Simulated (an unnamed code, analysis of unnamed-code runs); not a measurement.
**V_Sn under the (100) surface of SnO2: energy against depth**

Question: does neutral V_Sn prefer the (100) surface of SnO2 or the inside, and by how much? The same defect is put at one site in each of several layers from the top towards the middle of one slab. Model: a cell of 72 host atoms with 1 Sn taken out.

Main program and level: unnamed code; plane-wave PAW DFT, PBEsol and LDA; a slab with vacuum, neutral defects.

This is a report of a sequence of runs, with most program output left out.

In doubt: warnings of the run leave room for a lower electronic state (unnamed code), so energies may not be the lowest and differences between runs may mislead.

## (1) Set-up

The cell holds 71 atoms: 23 Sn and 48 O. Its edges and angles: a = 9.623 Å, b = 9.530 Å, c = 22.000 Å, α = 90.0°, β = 90.0°, γ = 90.0°. It derives from SnO2 (space group P4_2/mnm), repeated 3×2×1. Vacuum lies along c. Nearest the centre at fractional (0.667, 0.487, 0.663): O34 at 2.01 Å, O57 at 2.01 Å, O36 at 2.03 Å, O68 at 2.13 Å, O44 at 2.13 Å, Sn16 at 3.21 Å, Sn63 at 3.21 Å, O46 at 3.62 Å.

Structure file:

```xyz
71
Lattice="0.0000 9.6225 0.0000 -9.5296 0.0000 0.0000 0.0000 0.0000 22.0000" Properties=species:S:1:pos:R:3
Sn   -2.2621    1.6056    7.3908
Sn    0.0617    3.2098    9.8000
Sn   -2.3207    1.6065   12.1872
Sn    0.1200    3.2100   14.5972
O    -0.9284    1.6060    8.9256
O    -3.7496    1.6063   10.6922
O    -1.6517    3.2092    6.3487
O    -3.3926    3.2098    8.2272
O    -1.0098    1.6063   13.7596
O    -4.0324    1.6067   15.6377
O    -1.3671    3.2103   11.2945
O    -3.3105    3.2103   13.0611
Sn   -7.0269    1.6055    7.3905
Sn   -4.7035    3.2099    9.7998
Sn   -7.0858    1.6062   12.1880
Sn   -4.6438    3.2106   14.5966
O    -5.6933    1.6059    8.9254
O    -8.5151    1.6061   10.6935
O    -6.4164    3.2093    6.3487
O    -8.1573    3.2095    8.2272
O    -5.7743    1.6068   13.7601
O    -8.7994    1.6062   15.6391
O    -6.1324    3.2097   11.2945
O    -8.0752    3.2100   13.0626
Sn   -2.2620    4.8132    7.3907
Sn    0.0616    6.4173    9.8000
Sn   -2.3207    4.8140   12.1873
Sn    0.1204    6.4173   14.5973
O    -0.9286    4.8136    8.9258
O    -3.7497    4.8137   10.6923
O    -1.6504    6.4168    6.3492
O    -3.3925    6.4173    8.2270
O    -1.0097    4.8137   13.7600
O    -4.0314    4.8144   15.6371
O    -1.3671    6.4176   11.2946
O    -3.3108    6.4177   13.0609
Sn   -7.0270    4.8132    7.3906
Sn   -4.7033    6.4174    9.8001
Sn   -7.0858    4.8136   12.1878
O    -5.6940    4.8137    8.9258
O    -8.5145    4.8136   10.6928
O    -6.4165    6.4168    6.3485
O    -8.1575    6.4172    8.2269
O    -5.7741    4.8140   13.7600
O    -8.7985    4.8136   15.6389
O    -6.1320    6.4174   11.2952
O    -8.0754    6.4172   13.0623
Sn   -2.2616    8.0207    7.3905
Sn    0.0616    9.6248    9.7999
Sn   -2.3205    8.0216   12.1873
Sn    0.1200    9.6250   14.5970
O    -0.9285    8.0210    8.9260
O    -3.7495    8.0213   10.6923
O    -1.6504    9.6245    6.3492
O    -3.3925    9.6244    8.2269
O    -1.0100    8.0212   13.7601
O    -4.0318    8.0218   15.6374
O    -1.3674    9.6252   11.2943
O    -3.3112    9.6253   13.0607
Sn   -7.0269    8.0206    7.3907
Sn   -4.7034    9.6249    9.8000
Sn   -7.0858    8.0211   12.1880
Sn   -4.6439    9.6254   14.5964
O    -5.6938    8.0210    8.9260
O    -8.5148    8.0210   10.6932
O    -6.4160    9.6242    6.3488
O    -8.1570    9.6246    8.2274
O    -5.7746    8.0213   13.7604
O    -8.7985    8.0213   15.6386
O    -6.1322    9.6249   11.2951
O    -8.0755    9.6248   13.0625
```

The cell's shortest repeat is 9.5 Å.

## (2) The clean slab

The slab is cut stoichiometric, symmetric and without a dipole, at the in-plane lattice of the database's bulk structure, and all its atoms relax. Miller indices refer to pymatgen's conventional standard cell, whose axes can be ordered otherwise than in the space-group symbol.

The input, slab/input.yaml:

```yaml
crystal:
  lattice:
    - [0.0, 3.2075, 0.0]
    - [-4.764818, 0.0, 0.0]
    - [0.0, 0.0, 22.0]
  atoms:
    - { symbol: Sn, position: [0.5, 0.5, 0.337563] }
    - { symbol: Sn, position: [1.0, 0.0, 0.4458543] }
    - { symbol: Sn, position: [0.5, 0.5, 0.5541457] }
    - { symbol: Sn, position: [1.0, 0.0, 0.662437] }
    - { symbol: O, position: [0.5, 0.1940277, 0.4038313] }
    - { symbol: O, position: [0.5, 0.8059723, 0.4878774] }
    - { symbol: O, position: [1.0, 0.3059723, 0.29554] }
    - { symbol: O, position: [1.0, 0.6940277, 0.3795861] }
    - { symbol: O, position: [0.5, 0.1940277, 0.6204139] }
    - { symbol: O, position: [0.5, 0.8059723, 0.70446] }
    - { symbol: O, position: [1.0, 0.3059723, 0.5121226] }
    - { symbol: O, position: [1.0, 0.6940277, 0.5961687] }
basis:
  ecutwfc: 420
  xc_grid: 2
hamiltonian:
  xc: pbesol
  pseudopotentials: { kind: paw, paw: { folder: soft_1 }, xc_functional: pbe }
kpoints:
  mp_grid: { grid: [6, 4, 1] }
scf:
  occupations: { method: fermi_dirac, width: 0.01 }
  max_iter: 100
relax:
  f_tol: 0.01
  max_steps: 100
  random_displacement: { amplitude: 0.03, seed: 4319 }
output:
  forces: true
  eigenvalues: true
```

On the command line:

```
dft run input.yaml --threads 32 --pin off --max-ram 84787MiB --backend cuda --events-out ev --progress --plain --runs-dir out --max-vram 78GiB
```

Elapsed: 5.2 s, on 1 × NVIDIA GB200 with 32 threads of Arm Neoverse V2, shared host; peak memory 1.1 GiB; 34 s of CPU time.

Relaxation path:

```tsv
step	energy less that of the first step (eV)	largest force component (eV/Å)
1	0.0000	2.7561
2	-0.6097	0.9156
3	-0.7066	0.3998
4	-0.7205	0.1447
5	-0.7239	0.0432
6	-0.7244	0.0139
7	-0.7248	0.0104
8	-0.7249	0.0066
```

The atoms that moved most (Å, from the sites as typed, ahead of the random displacement, the mean shift of all atoms taken out):

```tsv
atom	dx	dy	dz	length
O10	-0.192	0.000	0.148	0.243
O7	-0.192	0.000	-0.148	0.243
O8	-0.083	0.000	-0.117	0.143
O9	-0.083	0.000	0.117	0.143
Sn1	0.122	0.000	-0.030	0.126
Sn4	0.122	0.000	0.030	0.126
O11	0.092	0.000	0.034	0.098
O6	0.092	0.000	-0.034	0.098
```

With the common shift taken out, atoms move by up to 0.24 Å from the bulk-cut sites, and by up to 0.15 Å along the normal.

On a dense mesh the slab's energy differs by under 1 meV an atom, so the sampling is kept; the layers are compared at one sampling, where most of this error should cancel, which was not tested.

## (3) Does the supercell reconstruct?

The clean supercell is relaxed from displaced atoms, since a reconstruction that only the larger cell allows would otherwise be counted to the defect.

The input, pristine.relax/input.yaml:

```yaml
crystal:
  lattice:
    - [0.0, 9.6225, 0.0]
    - [-9.529636, 0.0, 0.0]
    - [0.0, 0.0, 22.0]
  atoms:
    - { symbol: Sn, position: [0.16691482, 0.23733306, 0.33592605] }
    - { symbol: Sn, position: [0.33358012, -0.00645402, 0.44544808] }
    - { symbol: Sn, position: [0.16691362, 0.24354585, 0.55397395] }
    - { symbol: Sn, position: [0.33358142, -0.01266617, 0.66349667] }
[... 62 atom lines left out ...]
    - { symbol: O, position: [1.00024855, 0.67333583, 0.28853559] }
    - { symbol: O, position: [1.00024824, 0.85590316, 0.37398938] }
    - { symbol: O, position: [0.83358152, 0.60590246, 0.62543341] }
    - { symbol: O, position: [0.8335817, 0.92334053, 0.71088884] }
    - { symbol: O, position: [1.00024709, 0.64354528, 0.51337663] }
    - { symbol: O, position: [1.00024686, 0.84734665, 0.59376443] }
basis:
  ecutwfc: 420
  xc_grid: 2
hamiltonian:
  xc: pbesol
  pseudopotentials: { kind: paw, paw: { folder: soft_1 }, xc_functional: pbe }
kpoints:
  mp_grid: { grid: [2, 2, 1] }
scf:
  occupations: { method: fermi_dirac, width: 0.01 }
  max_iter: 100
output:
  forces: true
relax:
  f_tol: 0.015
  max_steps: 80
  random_displacement: { amplitude: 0.05, seed: 4328 }
```

It took 5.2 s on 1 × NVIDIA GB200 with 32 threads; peak memory 1.5 GiB.

Atoms end at most 0.00 Å from the small cell's positions, so the small cell's structure is at least a local minimum.

## (4) The defect, layer by layer

Each layer's defect is relaxed from random displacements, at more than one total moment, because the electrons or holes left behind may pair or not. Layer 1 is shown in full.

The input, layer1_M0.relax/input.yaml:

```yaml
crystal:
  lattice:
    - [0.0, 9.6225, 0.0]
    - [-9.529636, 0.0, 0.0]
    - [0.0, 0.0, 22.0]
  atoms:
    - { symbol: Sn, position: [0.16686225, 0.23738032, 0.33594618] }
    - { symbol: Sn, position: [0.33357397, -0.00647096, 0.44545667] }
    - { symbol: Sn, position: [0.16695481, 0.24352348, 0.55396252] }
    - { symbol: Sn, position: [0.33359441, -0.01259302, 0.66351054] }
    - { symbol: O, position: [0.16690027, 0.09741889, 0.4057085] }
    - { symbol: O, position: [0.16693513, 0.39346994, 0.48601024] }
    - { symbol: O, position: [0.33351491, 0.17331981, 0.28857539] }
    - { symbol: O, position: [0.33357113, 0.35600707, 0.37396428] }
[... 59 atom lines left out ...]
    - { symbol: O, position: [0.83360156, 0.60595856, 0.62547356] }
    - { symbol: O, position: [0.83359366, 0.92327564, 0.71084601] }
    - { symbol: O, position: [1.00024871, 0.64349069, 0.51341249] }
    - { symbol: O, position: [1.00023797, 0.84741181, 0.59374884] }
basis:
  ecutwfc: 420
  xc_grid: 2
hamiltonian:
  xc: pbesol
  pseudopotentials: { kind: paw, paw: { folder: soft_1 }, xc_functional: pbe }
kpoints:
  mp_grid: { grid: [2, 2, 1] }
scf:
  occupations: { method: fermi_dirac, width: 0.01 }
  max_iter: 100
output:
  forces: true
relax:
  f_tol: 0.03
  max_steps: 90
  random_displacement: { amplitude: 0.05, seed: 4320 }
```

Wall time 23 s (1 × NVIDIA GB200 with 32 threads); peak memory 1.6 GiB; 89 s of CPU time.

The steps of the relaxation:

```tsv
step	energy less that of the first step (eV)	largest force component (eV/Å)
1	0.0000	1.9557
2	-1.7270	0.7690
3	-2.1026	0.5841
4	-2.5022	1.3517
5	-3.0760	1.6767
6	-3.6098	0.9511
7	-3.9129	0.7242
8	-4.3269	1.3558
9	-4.8074	0.8063
10	-5.0294	0.3692
11	-5.0956	0.2439
12	-5.1092	0.2387
13	-5.1275	0.0940
14	-5.1313	0.0421
15	-5.1320	0.0118
```

The atoms that moved most (Å, from the sites as typed, ahead of the random displacement, the mean shift of all atoms taken out):

```tsv
atom	dx	dy	dz	length
O34	-1.028	0.170	-0.745	1.281
O57	-1.027	-0.172	-0.744	1.280
O44	-0.488	-0.427	0.380	0.751
O68	-0.487	0.424	0.381	0.749
O46	0.110	0.000	0.154	0.189
Sn16	0.034	-0.105	-0.083	0.138
Sn63	0.033	0.103	-0.083	0.137
O35	0.128	0.000	-0.036	0.133
```

The atoms nearest to the centre after the run:

```tsv
atom	distance (Å)
O34	1.516
O57	1.526
O36	2.115
O44	2.632
O68	2.638
Sn16	3.308
Sn63	3.317
O46	3.435
```

Among the atoms that came to bonding distance: O44–O34 1.54 Å (from 2.56); O68–O57 1.54 Å (from 2.56).

All relaxations:

```tsv
layer	depth (Å)	moment (μB)	outcome	structures computed	largest displacement from the input (Å)	time
1	1.04	0	converged	15	1.28	23 s
1	1.04	2	converged	15	1.07	63 s
2	3.45	0	converged	29	1.20	53 s
2	3.45	2	converged	8	0.58	43 s
```

The relaxation ends 72 meV an atom lower than the displaced start, with a largest force component of 0.012 eV/Å.

## (5) Energies and states

Single points on the relaxed structures give the energies, all at one sampling, and show where the defect's states lie.

The input, layer1_M0.point.pbesol/input.yaml:

```yaml
crystal:
  lattice:
    - [0.0, 9.6225, 0.0]
    - [-9.529636, 0.0, 0.0]
    - [0.0, 0.0, 22.0]
  atoms:
    - { symbol: Sn, position: [0.16752137, 0.23512413, 0.33590391] }
    - { symbol: Sn, position: [0.33526667, -0.0096784, 0.44486582] }
[... 13 atom lines left out ...]
    - { symbol: Sn, position: [0.32336325, 0.48377404, 0.65973719] }
[... 17 atom lines left out ...]
    - { symbol: O, position: [0.51860581, 0.53093426, 0.67694369] }
[... 1 atom line left out ...]
    - { symbol: O, position: [0.66752859, 0.33932475, 0.5918379] }
[... 7 atom lines left out ...]
    - { symbol: O, position: [0.45653495, 0.65712176, 0.64275694] }
[... 12 atom lines left out ...]
    - { symbol: O, position: [0.81636693, 0.53086196, 0.67702246] }
[... 10 atom lines left out ...]
    - { symbol: O, position: [0.87820729, 0.65712035, 0.64281608] }
[... 2 atom lines left out ...]
    - { symbol: O, position: [1.00338656, 0.85164447, 0.59065347] }
basis:
  ecutwfc: 420
  xc_grid: 2
hamiltonian:
  xc: pbesol
  pseudopotentials: { kind: paw, paw: { folder: soft_1 }, xc_functional: pbe }
kpoints:
  mp_grid: { grid: [2, 2, 1] }
scf:
  occupations: { method: fermi_dirac, width: 0.01 }
  max_iter: 100
output:
  forces: true
  eigenvalues: true
  eigenstates: { localisation: true }
  populations: true
  write_density: true
  write_potential: true
  volumetric_format: npy
checkpoint:
  write: "../layer1_M0.point.pbesol.run"
  compress: false
  write_wavefunctions: false
  write_every: 100000
```

It took 4 s on 1 × NVIDIA GB200 with 32 threads; peak memory 3.1 GiB.

States next to the filling edge at the first k-point, on the run's own zero (eigenstates.tsv). The participation number counts the atoms that a state is spread over, of 71; bands count from 0.

```tsv
spin	band	energy (eV)	occupation	participation	largest share on	share
both	299	-0.724	2.00	7.0	O69	0.25
both	300	-0.635	2.00	9.0	O36	0.20
both	301	-0.552	2.00	7.9	O57	0.17
both	302	-0.293	2.00	1.9	O36	0.71
both	303	-0.095	2.00	6.2	O34	0.25
both	304	-0.063	2.00	5.2	O57	0.28
both	305	0.931	0.00	55.5	O19	0.03
both	306	1.777	0.00	43.3	O10	0.05
both	307	2.314	0.00	17.9	Sn16	0.11
both	308	2.456	0.00	22.7	Sn25	0.06
both	309	2.804	0.00	35.3	Sn62	0.05
```

Under PBEsol, periodic cell with vacuum at the first k-point of a 2×2×1 Γ-centred mesh, the highest filled state is spread over 5 of 71 atoms, and the lowest empty one, 0.99 eV above it, is spread over 56 of 71 atoms.

Against the clean slab and Sn (alpha-Sn (diamond)):

```tsv
layer	depth (Å)	total moment (μB)	formation energy (eV)	against the deepest layer (eV)
1	1.04	0	9.02	-2.80
1	1.04	2	10.91	-0.90
2	3.45	0	11.82	0.00
2	3.45	2	12.16	0.34
```

## (6) The same structures under LDA

LDA on the same structures tests whether the order of the layers belongs to the functional.

layer1_M0.point.lda/input.yaml, as its differences from layer1_M0.point.pbesol/input.yaml of step 5:

```diff
@@ -26,3 +26,3 @@
 hamiltonian:
-  xc: pbesol
+  xc: lda
   pseudopotentials: { kind: paw, paw: { folder: soft_1 }, xc_functional: pbe }
@@ -32,3 +32,3 @@
   occupations: { method: fermi_dirac, width: 0.01 }
-  max_iter: 100
+  max_iter: 80
 output:
@@ -38,7 +38,4 @@
   populations: true
-  write_density: true
-  write_potential: true
-  volumetric_format: npy
 checkpoint:
-  write: "../layer1_M0.point.pbesol.run"
+  write: "../layer1_M0.point.lda.run"
   compress: false
```

It took 4.1 s on 1 × NVIDIA GB200 with 32 threads; peak memory 3.2 GiB; 39 s of CPU time.

Against the clean slab and Sn (alpha-Sn (diamond)):

```tsv
layer	depth (Å)	total moment (μB)	formation energy (eV)	against the deepest layer (eV)
1	1.04	0	9.33	-2.78
1	1.04	2	11.68	-0.43
2	3.45	0	12.11	0.00
2	3.45	2	12.97	0.87
```

The highest layer obtained now stands −2.78 eV from the deepest, against −2.80 eV before.

## (7) Outcome

* highest less deepest of the layers obtained (PBEsol): -2.80 eV
* layer of the lowest energy (PBEsol), structures unlike: 1
* highest less deepest of the layers obtained (LDA): -2.78 eV
* layer of the lowest energy (LDA), structures unlike: 1

What this shows: Under PBEsol V_Sn is 2.80 eV lower in layer 1 than in layer 2, 3.5 Å down. But host atoms moved by over 1.2 Å in layer 1 at 0 μB (1.3 Å): the surface or the defect's shell rebuilt itself there, so the layers are not compared like for like and these differences are no segregation energies. The functionals give the same layer as lowest. The clean slab's gap at this sampling is 1.62 eV. Limits: neutral states alone; one site a layer, which need not be the same crystallographic site in every layer, at most four layers; one defect on one side of the slab, 9.5 Å from its images and with no dipole correction; the deepest layer of so thin a slab is not yet bulk, and the thickness was not varied; the in-plane lattice is the database's, not relaxed here; no adsorbates, no temperature.

[Logs are printed without paths, hosts, clocks, repeated set-up lines and the standing remarks that a program may print on its own settings, such as how far it seeks lower states.]

[Hosts, paths, dates, database ids (printed as entryN), source tags and the programs' standing remarks are cut or masked in the printed files.]

[Maps of the electrostatic potential energy from the unnamed code leave out the sawtooth potential of an applied field or a dipole correction, so their vacuum need not be flat.]
